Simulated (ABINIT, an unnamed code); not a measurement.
Two runs on CaC2 (Pnnm).

Symmetry: Pnnm, No. 58, orthorhombic system. The conventional cell has a = 4.407 Å, b = 5.904 Å, c = 3.897 Å, α = 90.00°, β = 90.00°, γ = 90.00°. Ca has 6 C at 2.62 Å nearest. Nearest to C lie 1 C at 1.26 Å and 3 Ca at 2.62 Å. Farther neighbours are not listed.

```xyz
6
Lattice="4.4072 0.0000 0.0000 0.0000 5.9043 0.0000 0.0000 0.0000 3.8973" Properties=species:S:1:pos:R:3 pbc="T T T"
Ca    0.0000    0.0000    0.0000
Ca    2.2036    2.9522    1.9487
C     3.9077    3.3328    0.0000
C     2.7031    0.3806    1.9487
C     1.7041    5.5237    1.9487
C     0.4995    2.5715    0.0000
```

The cell and positions are those that the Materials Project relaxed with its own functionals (PBE, PBE+U or r2SCAN), kept fixed.

The first (ABINIT, G0W0 on PBEsol, norm-conserving files, 4×2×4 mesh, 111 bands, screening to 141.5 eV, Godby-Needs plasmon pole) moved the gap on the mesh from 2.78 eV to 4.84 eV.

What gap does the second give (ABINIT, G0W0 on PBEsol, norm-conserving files, 4×2×4 mesh, 248 bands, screening to 217.7 eV, Godby-Needs plasmon pole)?

4.88 eV, that is +0.05 eV from the first. More bands and a higher cutoff deepen the correlation part, unequally for the two edges.

In the G0W0 run levels were corrected at 2 k points alone, so a gap called «on the mesh» is the least over those, and an edge elsewhere would be missed.

The 4×2×4 mesh is coarse for this cell, which bears on the long-range parts of exchange and screening.

Wall times in the study that this comes from, which may hold more runs than are used here (ABINIT, PBEsol, CaC2, 6 atoms, cutoff 37 Ha), all on 8 MPI ranks of Intel Xeon Platinum 8375C at 2.90GHz (Ice Lake), shared host:

| run | k-mesh | bands | screening cutoff | frequencies | wall time |
| --- | --- | --- | --- | --- | --- |
| SCF | 6×4×6 | – | – | – | 81 s |
| states at fixed density | 4×2×4 | 272 | – | – | 8.6 min |
| screening | 4×2×4 | 111 | 5.2 Ha | plasmon pole | 4.9 min |
| G0W0 self-energy | 4×2×4 | 111 | 5.2 Ha | plasmon pole | 33 s |
| screening | 4×2×4 | 248 | 8 Ha | plasmon pole | 18 min |
| G0W0 self-energy | 4×2×4 | 248 | 8 Ha | plasmon pole | 3 min |

Each time is that of one step. Some steps read the files of earlier runs, which need not all be listed here.

[Paths, hosts, dates, memory and timing lines, banners, echoed tables and standing remarks are left out of the program output.]

[Logs are printed without paths, hosts, clocks, repeated set-up lines and the standing remarks that a program may print on its own settings, such as how far it seeks lower states.]

[Runs of the session that timed out or met a known fault of the program may be left out.]

[Hosts, paths, dates, database ids (printed as entryN), source tags and the programs' standing remarks are cut or masked in the printed files.]

[G0W0 gaps are taken among the corrected bands and points alone; a level outside them can change the order at an edge.]

[Where the unnamed code stands beside ABINIT at settings called matched, ABINIT's density can come from a denser mesh and the files from another edition; pairs whose starting gaps differed by over 0.03 eV were left out, so agreement reads better than it is.]
